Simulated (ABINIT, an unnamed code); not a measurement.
# Quasiparticle gap of HgO (P3_221) in ABINIT

Wanted: ground state, empty states, screening and self-energy for HgO (P3_221).

Program: ABINIT 10.8.3. Level of theory: PBEsol and many-body steps on it, plane waves. Results are calculated unless marked as measured.

## Step 1: Set-up

It takes space group P3_221 (No. 154, trigonal). Conventional cell: a = 3.747 Å, b = 3.747 Å, c = 8.899 Å, α = 90.00°, β = 90.00°, γ = 120.00°. Nearest to Hg lie 2 O at 2.07 Å. Nearest to O lie 2 Hg at 2.07 Å. Farther neighbours and most contacts between anions are not listed.

The cell and positions are those that the Materials Project relaxed with its own functionals (PBE, PBE+U or r2SCAN), kept fixed. Spin-orbit coupling is left out unless a step names it.

## Step 2: Ground state

This step: ABINIT 10.8.3; DFT, PBEsol, plane waves, norm-conserving pseudopotentials.

The ground-state density comes first.

Contents of run.abi:

```
acell 3*1.0 Angstrom
rprim 
  3.747305833896 0.000000000026 0.000000000000
  -1.873652916970 3.245262047891 0.000000000000
  0.000000000000 0.000000000000 8.899035000000
ntypat 2
znucl 80 8
natom 6
typat 1 1 1 2 2 2
xred 
  0.765327000000 0.765327000000 -0.000000000000
  0.234673000000 0.000000000000 0.666666666667
  0.000000000000 0.234673000000 0.333333333333
  0.444925000000 0.444925000000 0.500000000000
  0.555075000000 0.000000000000 0.166666666667
  0.000000000000 0.555075000000 0.833333333333
pp_dirpath "pseudos"
pseudos "Hg.upf, O.upf"
ecut 36
ngkpt 6 6 4
nshiftk 1
shiftk 0 0 0
kptopt 1
chksymbreak 0
nband 46
occopt 1
tolvrs 1e-10
nstep 60
prtwf 0
optforces 0
optstress 0
indata_prefix "in"
outdata_prefix "out"
tmpdata_prefix "tmp"
```

On the command line:

```console
> OMP_NUM_THREADS=1 mpirun -n 8 abinit run.abi > log
```

Numbers of over 12 decimals in the logs are rounded to 6 here.

Log:

```text
.Version 10.8.3 of ABINIT. v10.8.2 released Aug 2026.

 Symmetries : space group P3_2 2 1 (#154); Bravais hP (primitive hexag.)
================================================================================
 Values of the parameters that define the memory need of the present run
     intxc =       0    ionmov =       0      iscf =       7    lmnmax =       7
     lnmax =       7     mgfft =      96  mpssoang =       4    mqgrid =    4543
     natom =       6  nloc_mem =       1    nspden =       1   nspinor =       1
    nsppol =       1      nsym =       6    n1xccc =    2501    ntypat =       2
    occopt =       1   xclevel =       2
-    mband =          46        mffmem =           1         mkmem =           3
       mpw =        7587          nfft =      153600          nkpt =          24
================================================================================
  Rough estimation (10% accuracy) of disk space for files :
================================================================================

--------------------------------------------------------------------------------
------------- Echo of variables that govern the present computation ------------
--------------------------------------------------------------------------------
 -outvars: echo values of preprocessed input variables --------
            acell      1.8897261259E+00  1.8897261259E+00  1.8897261259E+00 Bohr

      chksymbreak           0
             ecut      3.60000000E+01 Hartree
-          fftalg         312

              ixc     -116133
              kpt      0.00000000E+00  0.00000000E+00  0.00000000E+00
                       1.66666667E-01  0.00000000E+00  0.00000000E+00
                       3.33333333E-01  0.00000000E+00  0.00000000E+00
                       5.00000000E-01  0.00000000E+00  0.00000000E+00
                       1.66666667E-01  1.66666667E-01  0.00000000E+00
                       3.33333333E-01  1.66666667E-01  0.00000000E+00
                       3.33333333E-01  3.33333333E-01  0.00000000E+00
                       0.00000000E+00  0.00000000E+00  2.50000000E-01
                       1.66666667E-01  0.00000000E+00  2.50000000E-01
   [... 13 further rows ...]
                       3.33333333E-01  1.66666667E-01  5.00000000E-01
                       3.33333333E-01  3.33333333E-01  5.00000000E-01
         kptrlatt        6    0    0      0    6    0      0    0    4
          kptrlen      4.24882904E+01
P           mkmem           3
            natom           6
            nband          46
            ngfft          40      40      96
             nkpt          24
            nstep          60
             nsym           6
           ntypat           2
              occ      2.000000  2.000000  2.000000  2.000000  2.000000  2.000000
                       2.000000  2.000000  2.000000  2.000000  2.000000  2.000000
                       2.000000  2.000000  2.000000  2.000000  2.000000  2.000000
                       2.000000  2.000000  2.000000  2.000000  2.000000  2.000000
                       2.000000  2.000000  2.000000  2.000000  2.000000  2.000000
                       2.000000  2.000000  2.000000  2.000000  2.000000  2.000000
                       2.000000  2.000000  2.000000  0.000000  0.000000  0.000000
                       0.000000  0.000000  0.000000  0.000000
        optforces           0
        optstress           0
            prtwf           0
            rprim      3.7473058339E+00  2.6000000000E-11  0.0000000000E+00
[...]
spgroup         154

           tolvrs      1.00000000E-10

             xred      7.6532700000E-01  7.6532700000E-01 -3.7007434154E-17
[...]
znucl       80.00000    8.00000

================================================================================

 chkinp: Checking input parameters for consistency.

================================================================================
== DATASET  1 ==================================================================
-   mpi_nproc: 8, omp_nthreads: 1 (-1 if OMP is not activated)

--- !DatasetInfo
iteration_state: {dtset: 1, }
dimensions: {natom: 6, nkpt: 24, mband: 46, nsppol: 1, nspinor: 1, nspden: 1, mpw: 7587, }
cutoff_energies: {ecut:  36.0, pawecutdg:  -1.0, }
electrons: {nelect:   7.80000000E+01, charge:   0.00000000E+00, occopt:   1.00000000E+00, tsmear:   1.00000000E-02, }

 Real(R)+Recip(G) space primitive vectors, cartesian coordinates (Bohr,Bohr^-1):
 R(1)=  7.0813817  0.0000000  0.0000000  G(1)=  0.1412154  0.0815307  0.0000000
 R(2)= -3.5406909  6.1326565  0.0000000  G(2)=  0.0000000  0.1630615  0.0000000
 R(3)=  0.0000000  0.0000000 16.8167389  G(3)=  0.0000000  0.0000000  0.0594646
 Unit cell volume ucvol=  7.3031198E+02 bohr^3
 Angles (23,13,12)=  9.00000000E+01  9.00000000E+01  1.20000000E+02 degrees

 getcut: wavevector=  0.0000  0.0000  0.0000  ngfft=  40  40  96
         ecut(hartree)=     36.000   => boxcut(ratio)=   2.09134

--- Pseudopotential description ------------------------------------------------
- Hg Generated using ONCVPSP code by D. R. Hamann
- 80.00000  20.00000  180301                  znucl, zion, pspdat
12 -116133 3 -1 1246                          pspcod,pspxc,lmax,lloc,mmax
     nproj     2     2     2     1
  pspatm : epsatm=   30.52476987
         --- l  ekb(1:nproj) -->
[...]
3    0.961656
 pspatm: atomic psp has been read  and splines computed

- O Generated using ONCVPSP code by D. R. Hamann
-  8.00000   6.00000  180301                  znucl, zion, pspdat
12 -116133 2 -1 936                           pspcod,pspxc,lmax,lloc,mmax
     nproj     2     2     1     0
  pspatm : epsatm=    6.22910120
         --- l  ekb(1:nproj) -->
[...]
2   -1.335834
 pspatm: atomic psp has been read  and splines computed

   8.60040583E+03                                ecore*ucvol(ha*bohr**3)
--------------------------------------------------------------------------------

_setup2: Arith. and geom. avg. npw (full set) are    7535.049    7535.029

================================================================================

--- !BeginCycle
iteration_state: {dtset: 1, }
solver: {iscf: 7, nstep: 60, nline: 4, wfoptalg: 0, }
tolerances: {tolvrs: 1.00E-10, }

     iter   Etot(hartree)      deltaE(h)  residm     vres2
 ETOT  1  -547.87642002848    -5.479E+02 1.734E-01 1.977E+03
 ETOT  2  -547.96747050300    -9.105E-02 1.510E-02 3.582E+03
 ETOT  3  -548.91414064166    -9.467E-01 2.434E-02 7.780E+01
 ETOT  4  -548.93628502820    -2.214E-02 6.168E-03 7.586E+00
 ETOT  5  -548.93753468642    -1.250E-03 7.120E-03 5.056E-01
 ETOT  6  -548.93768521315    -1.505E-04 3.036E-03 3.050E-03
 ETOT  7  -548.93768569756    -4.844E-07 2.736E-03 3.039E-04
 ETOT  8  -548.93768572504    -2.748E-08 3.923E-04 1.699E-05
 ETOT  9  -548.93768572829    -3.251E-09 3.328E-04 6.396E-07
 ETOT 10  -548.93768572840    -1.091E-10 6.162E-05 9.615E-09
 ETOT 11  -548.93768572840    -5.912E-12 3.850E-05 3.323E-10
 ETOT 12  -548.93768572840     3.979E-12 3.514E-05 7.131E-12

 At SCF step   12       vres2   =  7.13E-12 < tolvrs=  1.00E-10 =>converged.

--- !ResultsGS
iteration_state: {dtset: 1, }
comment   : Summary of ground state results
lattice_vectors:
- [  7.0813817,   0.0000000,   0.0000000, ]
- [ -3.5406909,   6.1326565,   0.0000000, ]
- [  0.0000000,   0.0000000,  16.8167389, ]
lattice_lengths: [   7.08138,    7.08138,   16.81674, ]
lattice_angles: [ 90.000,  90.000, 120.000, ] # degrees, (23, 13, 12)
lattice_volume:   7.3031198E+02
convergence: {deltae:  3.979E-12, res2:  7.131E-12, residm:  3.514E-05, diffor:  0.000E+00, }
etotal    :  -5.48937686E+02
entropy   :   0.00000000E+00
fermie    :   1.68582732E-01
cartesian_stress_tensor: null
pressure_GPa: null
xred      :
- [  7.6533E-01,   7.6533E-01,  -3.7007E-17, Hg]
- [  2.3467E-01,  -7.4015E-17,   6.6667E-01, Hg]
- [ -4.3789E-17,   2.3467E-01,   3.3333E-01, Hg]
- [  4.4493E-01,   4.4492E-01,   5.0000E-01,  O]
- [  5.5507E-01,  -7.4015E-17,   1.6667E-01,  O]
- [ -4.3789E-17,   5.5507E-01,   8.3333E-01,  O]
cartesian_forces: null
force_length_stats: {min: null, max: null, mean: null, }

 Integrated electronic density in atomic spheres:
 ------------------------------------------------
 Atom  Sphere_radius  Integrated_density
[...]
================================================================================

 ----iterations are completed or convergence reached----

 Mean square residual over all n,k,spin=   50.472E-09; max=  35.135E-06
 reduced coordinates (array xred) for    6 atoms
[...]
0.234673000000     -0.000000000000      0.666666666667
      -0.000000000000      0.234673000000      0.333333333333
       0.444925000000      0.444925000000      0.500000000000
       0.555075000000     -0.000000000000      0.166666666667
      -0.000000000000      0.555075000000      0.833333333333
 rms dE/dt=  0.0000E+00; max dE/dt=  0.0000E+00; dE/dt below (all hartree)
    1       0.000000000000      0.000000000000      0.000000000000
    2       0.000000000000      0.000000000000      0.000000000000
    3       0.000000000000      0.000000000000      0.000000000000
    4       0.000000000000      0.000000000000      0.000000000000
    5       0.000000000000      0.000000000000      0.000000000000
    6       0.000000000000      0.000000000000      0.000000000000

 cartesian coordinates (angstrom) at end:
    1      1.433957     2.483687    -0.000000
    2      0.879392     6.1e-12     5.932690
    3     -0.439696     0.761575     2.966345
    4      0.833635     1.443898     4.449517
    5      2.080036     1.443e-11     1.483173
    6     -1.040018     1.801364     7.415863
 length scales=  1.889726125908  1.889726125908  1.889726125908 bohr
              =  1.000000000000  1.000000000000  1.000000000000 angstroms
 prteigrs : about to open file out_EIG
 Fermi (or HOMO) energy (hartree) =   0.16858   Average Vxc (hartree)=  -0.39626
 Eigenvalues (hartree) for nkpt=  24  k points:
 kpt#   1, nband= 46, wtk=  0.00694, kpt=  0.0000  0.0000  0.0000 (reduced coord)
  -4.00234   -4.00234   -4.00234   -2.10595   -2.10595   -2.10566   -2.10002   -2.09998
  -2.09998   -2.09870   -2.09870   -2.09863   -0.46430   -0.44233   -0.44233   -0.07720
  -0.07720   -0.05608   -0.05209   -0.05209   -0.03679   -0.02757   -0.02147   -0.02147
  -0.01585   -0.01585   -0.01166   -0.01166   -0.00924   -0.00426    0.04813    0.04813
   0.09090    0.09276    0.11377    0.11377    0.15715    0.16487    0.16487    0.21341
   0.29068    0.29068    0.41810    0.41810    0.52983    0.57130
 prteigrs : prtvol=0 or 1, do not print more k-points.

--- !EnergyTerms
iteration_state     : {dtset: 1, }
comment             : Components of total free energy in Hartree
kinetic             :  1.75058375172503E+02
hartree             :  1.43893690290365E+02
xc                  : -9.43768588678245E+01
Ewald energy        : -3.33144403713257E+02
psp_core            :  1.17763449376742E+01
local_psp           : -4.62793676608495E+02
non_local_psp       :  1.06488430606343E+01
total_energy        : -5.48937685728400E+02
total_energy_eV     : -1.49373553913304E+04
band_energy         : -6.35239445885407E+01

== END DATASET(S) ==============================================================
================================================================================

 -outvars: echo values of variables after computation  --------
           etotal     -5.4893768573E+02
            nband          46
             nkpt          24
          spgroup         154
 [... the other variables as echoed above ...]

 Calculation completed.
```

Run time: 64 s. Hardware: 8 MPI ranks of AMD EPYC 7R43, shared host; peak memory 0.94 GiB.

This step gave:

* total energy: -14937.3554 eV
* gap: 1.220 eV
* k of the valence top: 0.1667, 0, 0.5
* k of the conduction bottom: 0, 0, 0
* least direct gap: 1.321 eV

The gap is indirect, with the least direct gap 0.10 eV higher.

(Continued in part 2 of 3.)

[Paths, hosts, dates, memory and timing lines, banners, echoed tables and standing remarks are left out of the program output.]

[Logs are printed without paths, hosts, clocks, repeated set-up lines and the standing remarks that a program may print on its own settings, such as how far it seeks lower states.]

[Runs of the session that timed out or met a known fault of the program may be left out.]

[Hosts, paths, dates, database ids (printed as entryN), source tags and the programs' standing remarks are cut or masked in the printed files.]

[G0W0 gaps are taken among the corrected bands and points alone; a level outside them can change the order at an edge.]

[Where the unnamed code stands beside ABINIT at settings called matched, ABINIT's density can come from a denser mesh and the files from another edition; pairs whose starting gaps differed by over 0.03 eV were left out, so agreement reads better than it is.]
